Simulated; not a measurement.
# Quasi-harmonic thermodynamics of HgSe (F-43m)

Aim: the lattice, expansion, heat capacity and bulk modulus of HgSe as it warms.

Calculated with an electronic-structure code; DFT RPBE, scalar-relativistic, plane waves, PAW.

**1. The starting structure**

Symmetry: F-43m, No. 216, cubic system. The conventional cell has a = 6.078 Å, b = 6.078 Å, c = 6.078 Å, α = 90.00°, β = 90.00°, γ = 90.00°. Hg has 4 Se at 2.63 Å nearest. Se has 4 Hg at 2.63 Å nearest. Farther neighbours and most contacts between anions are not listed.

**2. Probe on a coarse mesh**

A cheap single point shows whether the cell is a metal or an insulator and how far it is from rest; that sets the k-mesh and the occupations of what follows.

input.yaml reads:

```yaml
crystal:
  lattice:
    - [0.0, 3.039, 3.039]
    - [3.039, 0.0, 3.039]
    - [3.039, 3.039, 0.0]
  atoms:
    - { symbol: Hg, position: [0.0, 0.0, 0.0] }
    - { symbol: Se, position: [0.25, 0.25, 0.25] }
kpoints:
  mp_grid: { grid: [6, 6, 6] }
hamiltonian:
  xc: rpbe
scf:
  occupations: { method: gaussian, width: 0.1 }
output:
  forces: true
  stress: true
  eigenvalues: true
```

On the command line:

```sh
dft run input.yaml --threads 4 --pin off --max-ram 8192MiB --backend cpu --events-out ev --progress --plain --runs-dir out
```

Numbers of over 12 decimals in the logs are rounded to 6 here.

What it wrote:

```text
Engine: dft, aarch64-unknown-linux-gnu
Pseudopotentials: kind: paw
Pseudopotential: Hg, paw, valence charge 20, recommended cutoff 420 eV (normal), Hg.paw
Pseudopotential: Se, paw, valence charge 16, recommended cutoff 420 eV (normal), Se.paw
Functional definition: RPBE
  parameter kappa = 0.804
  parameter beta = 0.066725
  exchange = rpbe_x(kappa = kappa, mu = beta*pi^2/3)
  correlation = pbe_c(beta = beta)
Crystal: 2 atoms, lattice volume = 56.133 Å³
Basis set: ecut = 420 eV, 1067 PW (Γ), exchange–correlation on 60×60×60 points (8 copies of the dense FFT grid, shifted against one another)
Bands: 22, of which v1, the nominal top of the filled ones, is band 18 counted from 1 (17 counted from 0)
Symmetry: 24 space group operations
Space group: F-43m (ITA 216), of the structure as read, at distance tolerance 3.8e-5 Å
k-points: 16 of 216 (time reversal used)
Non-local potential: Hg, projectors of the file, l = 0: 3, l = 1: 2, l = 2: 2, l = 3: 1
Non-local potential: Se, projectors of the file, l = 0: 2, l = 1: 2, l = 2: 3, l = 3: 1
PAW form: soft (Blöchl's): semilocal exchange-correlation on the pseudo side does not see the compensation charge
PAW frozen core: Hg, regenerated for the run's functional, and the local potential with it (the file was generated under x = pbe(κ = 0.804, μ = 0.219515), c = pbe(β = 0.066725))
PAW frozen core: Se, regenerated for the run's functional, and the local potential with it (the file was generated under x = pbe(κ = 0.804, μ = 0.219515), c = pbe(β = 0.066725))
PAW one-centre angular grid: Hg, 590 points (default); XC on 64 Gauss nodes
PAW one-centre angular grid: Se, 590 points (default); XC on 64 Gauss nodes
Initial density: superposition of atomic densities (neutral atoms: chi_scale 0, normalization atom), corrected by the library's trained network
Initial wavefunctions: pseudopotential atomic-orbital guess
Functional: x = rpbe, c = pbe(β = 0.066725)
SCF iter   1: F=—  HF=-19303.497496 eV  |F-HF|=—  |Δ(HF+E_count)|=         —  Δρ=2.29e-3  dr2=2.96e-3  ethr=1.77e-3  ⟨swp⟩=5.8  Hψ=1513  notcnv=0
preconditioner: auto → none  [insulator: Δε(μ)=0.901 eV  Ē_g=11.450 eV  σ=0.100 eV  W_gap=0.67  n_scr=14 (ndim 8)  ℏωp=21.0 eV  f_vac=0.193  D(μ)=0.14/eV (n_scr^D=0)  ε∞_Penn≈4.4]
SCF iter   2: F=—  HF=-19303.497746 eV  |F-HF|=—  |Δ(HF+E_count)|=   2.51e-4  Δρ=9.51e-4  dr2=3.95e-4  ethr=8.22e-6  ⟨swp⟩=2.8  Hψ=692  notcnv=0
SCF iter   3: F=—  HF=-19303.497727 eV  |F-HF|=—  |Δ(HF+E_count)|=   1.89e-5  Δρ=4.38e-4  dr2=6.03e-5  ethr=1.10e-6  ⟨swp⟩=2.0  Hψ=535  notcnv=0
SCF iter   4: F=—  HF=-19303.497779 eV  |F-HF|=—  |Δ(HF+E_count)|=   5.16e-5  Δρ=1.13e-4  dr2=7.74e-6  ethr=1.67e-7  ⟨swp⟩=2.2  Hψ=489  notcnv=0
SCF iter   5: F=—  HF=-19303.497781 eV  |F-HF|=—  |Δ(HF+E_count)|=   2.43e-6  Δρ=2.18e-5  dr2=1.83e-7  ethr=2.15e-8  ⟨swp⟩=2.0  Hψ=577  notcnv=0
SCF iter   6: F=-19303.497782 eV  HF=-19303.497782 eV  |F-HF|=4.41e-8  |Δ(HF+E_count)|=   2.69e-7  Δρ=6.92e-6  dr2=1.37e-8  ethr=2.78e-10  ⟨swp⟩=5.4  Hψ=1456  notcnv=0
SCF 1 converged in 6 iterations: F = -19303.497782 eV  dr2 = 1.37e-8
  greatest PAW one-centre occupation: 1.000 electrons in one spin orbital (limit 2), on the Hg atom at site 0 (counted from 0), in its partial waves of l = 0
SCF converged after 6 iterations
Free energy (F): -19303.497782 eV
Harris-Foulkes:  -19303.497782 eV  (|F-HF|=4.41e-8)
Internal energy: -19303.497067 eV  (E = F + TS)
E sigma→0 (E₀):  -19303.497424 eV
Entropy (-TS):   -0.000715 eV (-0.357 meV/atom)
Fermi energy:    9.051013 eV
--- Per-component energies (eV) ---
  E_band       = -864.178898
  E_kinetic    = 722.732437
  E_local      = -5776.254338  (includes V_loc(G=0)·N_el)
  E_nonlocal   = -525.085759
  E_hartree    = 2646.909494
  E_xc         = -325.292138
  E_vxc        = -360.531335  (∫ρ·V_xc dr)
  E_paw        = -11875.408873  (= ΣΔE_a)
  E_vpaw       = -218.856161  (= ΣTr[D̂ρ^β])
  E_aug_tail   = 0.000371  (compensation charges beyond the density's cutoff)
  E_ewald      = -4170.766268
  E_core_change = -0.331993  (= ΣΔE_core)
  E_smearing   = -0.000715  (= −TS)
  E_closure    = 0.000000  (closes the sum)
  Σ components = -19303.497782   (vs F -19303.497782, Δ=0.00e0)
--- Forces (eV/Å), atoms counted from 1 ---
  atom   1  Hg     0.00000000     0.00000000     0.00000000
  atom   2  Se    -0.00000000    -0.00000000     0.00000000
  max |Σ_I F_I| component: 2.08e-17 eV/Å
--- Stress (GPa, compression-positive) ---
        6.771835       0.000000      -0.000000
       -0.000000       6.771835       0.000000
       -0.000000       0.000000       6.771835
  P = ⅓ Tr σ = 6.7718 GPa (67.718 kbar)
--- Band table (eV; the first three rows and the last of 16) ---
  k-point 0: bands = [... 14 lower, 2.5783, 8.2181, 9.0205, 9.0205, 9.0205, 14.5766, 14.5766, 14.5766]
  k-point 1: bands = [... 14 lower, 2.5761, 6.7756, 8.7551, 8.7551, 9.9208, 14.2581, 14.9276, 14.9276]
  k-point 2: bands = [... 14 lower, 2.5979, 4.8660, 8.2745, 8.2745, 10.2555, 15.1926, 15.3224, 15.3224]
  k-point 15: bands = [... 14 lower, 3.1464, 3.7960, 6.4116, 6.6499, 12.4574, 13.3997, 16.3864, 16.9554]
```

Run time: 1.2 s. Hardware: 4 threads of Arm Neoverse V1, shared host; peak memory 0.33 GiB; 2.4 s of CPU time.

Numbers from this step:

```
pressure          : 6.772 GPa
volume per atom   : 28.07 Å³
gap on the k-mesh : 0 eV
```

The start is under 6.8 GPa at this level and looks like a metal on this mesh.

**3. Relaxation**

The vibrations must be taken about the equilibrium of this functional, not about the starting cell, so the structure is relaxed.

input.yaml, the sections that differ from step 2:

```yaml
kpoints:
  mp_grid: { grid: [12, 12, 12] }
relax:
  adjacent_minimum: "off"
  f_tol: 0.005
  max_steps: 80
  cell: { stress_tol: 0.05 }
# crystal, hamiltonian, scf, output: as in step 2
```

What it wrote:

```text
[...]
Crystal: 2 atoms, lattice volume = 56.133 Å³
Basis set: ecut = 420 eV, 1067 PW (Γ), exchange–correlation on 60×60×60 points (8 copies of the dense FFT grid, shifted against one another)
Bands: 22, of which v1, the nominal top of the filled ones, is band 18 counted from 1 (17 counted from 0)
Symmetry: 24 space group operations
[...]
k-points: 72 of 1728 (time reversal used)
[...]
SCF iter   1: F=—  HF=-19303.504830 eV  |F-HF|=—  |Δ(HF+E_count)|=         —  Δρ=2.29e-3  dr2=3.02e-3  ethr=1.77e-3  ⟨swp⟩=5.5  Hψ=6788  notcnv=0
[...]
SCF iter   6: F=-19303.505084 eV  HF=-19303.505084 eV  |F-HF|=4.79e-8  |Δ(HF+E_count)|=   2.30e-7  Δρ=7.37e-6  dr2=1.48e-8  ethr=2.78e-10  ⟨swp⟩=5.2  Hψ=6386  notcnv=0
SCF 1 converged in 6 iterations: F = -19303.505084 eV  dr2 = 1.48e-8
[...]
relax step   1: F+E_penalty+E_count = -19303.50508384 eV  Δ(F+E_penalty+E_count) = +0.000e0 eV  max|allowed force component| = 9.252e-17 eV/Å  Δτ_max = 0.0000 Å  P = +6.719 GPa  Ω = 56.133 Å³  (6 SCF iters, dr2 threshold 1.00e-7 eV, accepted)
Crystal: 2 atoms, lattice volume = 64.750 Å³
Basis set: ecut = 420 eV, 1243 PW (Γ), exchange–correlation on 60×60×60 points (8 copies of the dense FFT grid, shifted against one another)
[...]
iter 1 solved again at ethr=1.22e-5 eV; its pass at ethr=3.10e-3 eV (dr2=4.39e-3 eV) is discarded
[...]
SCF iter   6: F=-19303.649999 eV  HF=-19303.649999 eV  |F-HF|=9.23e-8  |Δ(HF+E_count)|=   1.98e-6  Δρ=8.85e-6  dr2=4.59e-8  ethr=5.56e-10  ⟨swp⟩=7.3  Hψ=8568  notcnv=0
SCF 2 converged in 6 iterations: F = -19303.649999 eV  dr2 = 4.59e-8
relax step   2: F+E_penalty+E_count = -19303.64999883 eV  Δ(F+E_penalty+E_count) = -1.449e-1 eV  max|allowed force component| = 2.602e-17 eV/Å  Δτ_max = 0.0000 Å  P = -0.326 GPa  Ω = 64.750 Å³  energy of the carried Pulay correction = -1.492e-3 eV  (6 SCF iters, dr2 threshold 2.00e-7 eV, accepted)
Crystal: 2 atoms, lattice volume = 64.293 Å³
[...]
SCF iter   3: F=-19303.650651 eV  HF=-19303.650651 eV  |F-HF|=6.92e-8  |Δ(HF+E_count)|=   3.37e-7  Δρ=1.59e-5  dr2=1.49e-7  ethr=5.56e-10  ⟨swp⟩=5.1  Hψ=8245  notcnv=0
SCF 3 converged in 3 iterations: F = -19303.650651 eV  dr2 = 1.49e-7
relax step   3: F+E_penalty+E_count = -19303.65065116 eV  Δ(F+E_penalty+E_count) = -6.523e-4 eV  max|allowed force component| = 1.850e-17 eV/Å  Δτ_max = 0.0000 Å  P = -0.078 GPa  Ω = 64.293 Å³  energy of the carried Pulay correction = -1.418e-3 eV  (3 SCF iters, dr2 threshold 2.00e-7 eV, accepted)
[...]
relax step   4: F+E_penalty+E_count = -19303.65070688 eV  Δ(F+E_penalty+E_count) = -5.572e-5 eV  max|allowed force component| = 2.082e-17 eV/Å  Δτ_max = 0.0000 Å  P = -0.004 GPa  Ω = 64.160 Å³  energy of the carried Pulay correction = -1.396e-3 eV  (4 SCF iters, dr2 threshold 1.51e-8 eV, accepted)
Basis set: ecut = 420 eV, 1243 PW (Γ), exchange–correlation on 64×64×64 points (8 copies of the dense FFT grid, shifted against one another)
[...]
SCF iter   8: F=-19303.651704 eV  HF=-19303.651704 eV  |F-HF|=4.73e-11  |Δ(HF+E_count)|=   3.27e-9  Δρ=5.07e-8  dr2=1.31e-12  ethr=1.00e-12  ⟨swp⟩=6.9  Hψ=7099  notcnv=0
SCF 5 converged in 8 iterations: F = -19303.651704 eV  dr2 = 1.31e-12
relax step   5: F+E_penalty+E_count = -19303.65170373 eV  Δ(F+E_penalty+E_count) = -9.969e-4 eV  max|allowed force component| = 3.585e-17 eV/Å  Δτ_max = 0.0000 Å  P = -0.016 GPa  Ω = 64.160 Å³  stress off target by 1.62e-2 GPa  SCF on the basis re-selected at this cell (its energy is not comparable with the rows above)  (8 SCF iters)
basis re-selected at this cell: Δ(F+E_penalty+E_count) = -9.969e-4 eV, ΔP = -0.012 GPa vs the last step (what re-selecting the basis moved, of the pressure what is left beyond the Pulay correction that the steps carried, after the strain that the cell walked since its last selection, with what the two solves' SCF thresholds leave and, on support functions, any second-order correction that the steps lacked; it is no measure of the basis error at this ecutwfc). The dense FFT grid was sized anew with the basis: this SCF ran on 32×32×32 points, the steps before it on 30×30×30, so part of this shift can come from that change (see relax.cell in the input reference). [rest of the remark cut]
SCF converged after 8 iterations
Free energy (F): -19303.651704 eV
[...]
Internal energy: -19303.651532 eV  (E = F + TS)
E sigma→0 (E₀):  -19303.651618 eV
Entropy (-TS):   -0.000172 eV (-0.086 meV/atom)
Fermi energy:    7.021492 eV
[...]
--- Stress (GPa, compression-positive) ---
       -0.016231      -0.000000      -0.000000
       -0.000000      -0.016231       0.000000
       -0.000000       0.000000      -0.016231
  P = ⅓ Tr σ = -0.0162 GPa (-0.162 kbar)
--- Band table (eV; the first three rows and the last of 72) ---
  k-point 0: bands = [... 14 lower, 1.0018, 5.9753, 6.9417, 6.9417, 6.9417, 12.6442, 12.6442, 12.6442]
  k-point 1: bands = [... 14 lower, 1.0011, 5.5536, 6.8867, 6.8867, 7.2746, 12.4604, 12.7280, 12.7280]
  k-point 2: bands = [... 14 lower, 1.0009, 4.8137, 6.7419, 6.7419, 7.7256, 12.2735, 12.9344, 12.9344]
  k-point 71: bands = [... 14 lower, 1.4259, 2.4029, 4.8928, 5.0420, 10.1787, 12.3254, 13.0353, 14.7423]
--- Relaxed structure (4 steps of the walk, 4 accepted, 1 SCFs on fresh bases) ---
  F+E_penalty+E_count = -19303.65170373 eV   max|allowed force component| = 3.585e-17 eV/Å   (the final SCF, on the basis selected at the relaxed cell)
  cell:  # Å, volume = 64.1599 Å³
    - [0, 3.177444, 3.177444]
    - [3.177444, 0, 3.177444]
    - [3.177444, 3.177444, 0]
  atoms:
    - { symbol: Hg, position: [0, 0, 0] }
    - { symbol: Se, position: [0.25, 0.25, 0.25] }
```

Elapsed: 11 s, on 4 threads; peak memory 0.46 GiB; 43 s of CPU time.

Relaxation path:

```
step  energy less that of the first step (eV)  largest force component (eV/Å)  pressure (GPa)  volume (Å³)
   1                                   0.0000                          0.0000            6.72        56.13
   2                                  -0.1449                          0.0000           -0.33        64.75
   3                                  -0.1456                          0.0000           -0.08        64.29
   4                                  -0.1456                          0.0000            0.00        64.16
  5*                                  -0.1466                          0.0000           -0.02        64.16
```

Relaxation steps marked * repeat the geometry before them on a plane-wave basis chosen anew for their cell, so energy and pressure can jump there.

The run keeps the 24 symmetry operations that it works with, so distortions that break them were not tested.

```
conventional cell, symmetrised  before  after   change
                         a (Å)   6.078  6.355   +4.6 %
                         b (Å)   6.078  6.355   +4.6 %
                         c (Å)   6.078  6.355   +4.6 %
              volume (Å³/atom)   28.07  32.08  +14.3 %
```

The relaxed structure:

```cif
data_structure
_symmetry_space_group_name_H-M 'P 1'
_symmetry_Int_Tables_number 1
_cell_length_a 4.4936
_cell_length_b 4.4936
_cell_length_c 4.4936
_cell_angle_alpha 60.000
_cell_angle_beta 60.000
_cell_angle_gamma 60.000
_cell_volume 64.16
loop_
_atom_site_label
_atom_site_type_symbol
_atom_site_fract_x
_atom_site_fract_y
_atom_site_fract_z
_atom_site_occupancy
Hg1 Hg 0.00000 0.00000 0.00000 1
Se2 Se 0.25000 0.25000 0.25000 1
```

Numbers from this step:

* pressure: -0.01623 GPa
* volume per atom: 32.08 Å³

The relaxation ends with a pressure of -0.02 GPa.

(Continued in part 2 of 4.)

[Logs are printed without paths, hosts, clocks, repeated set-up lines and the standing remarks that a program may print on its own settings, such as how far it seeks lower states.]

[Hosts, paths, dates, database ids (printed as entryN), source tags and the programs' standing remarks are cut or masked in the printed files.]

[A step with changed settings may run another functional than the one named; its input shows which.]
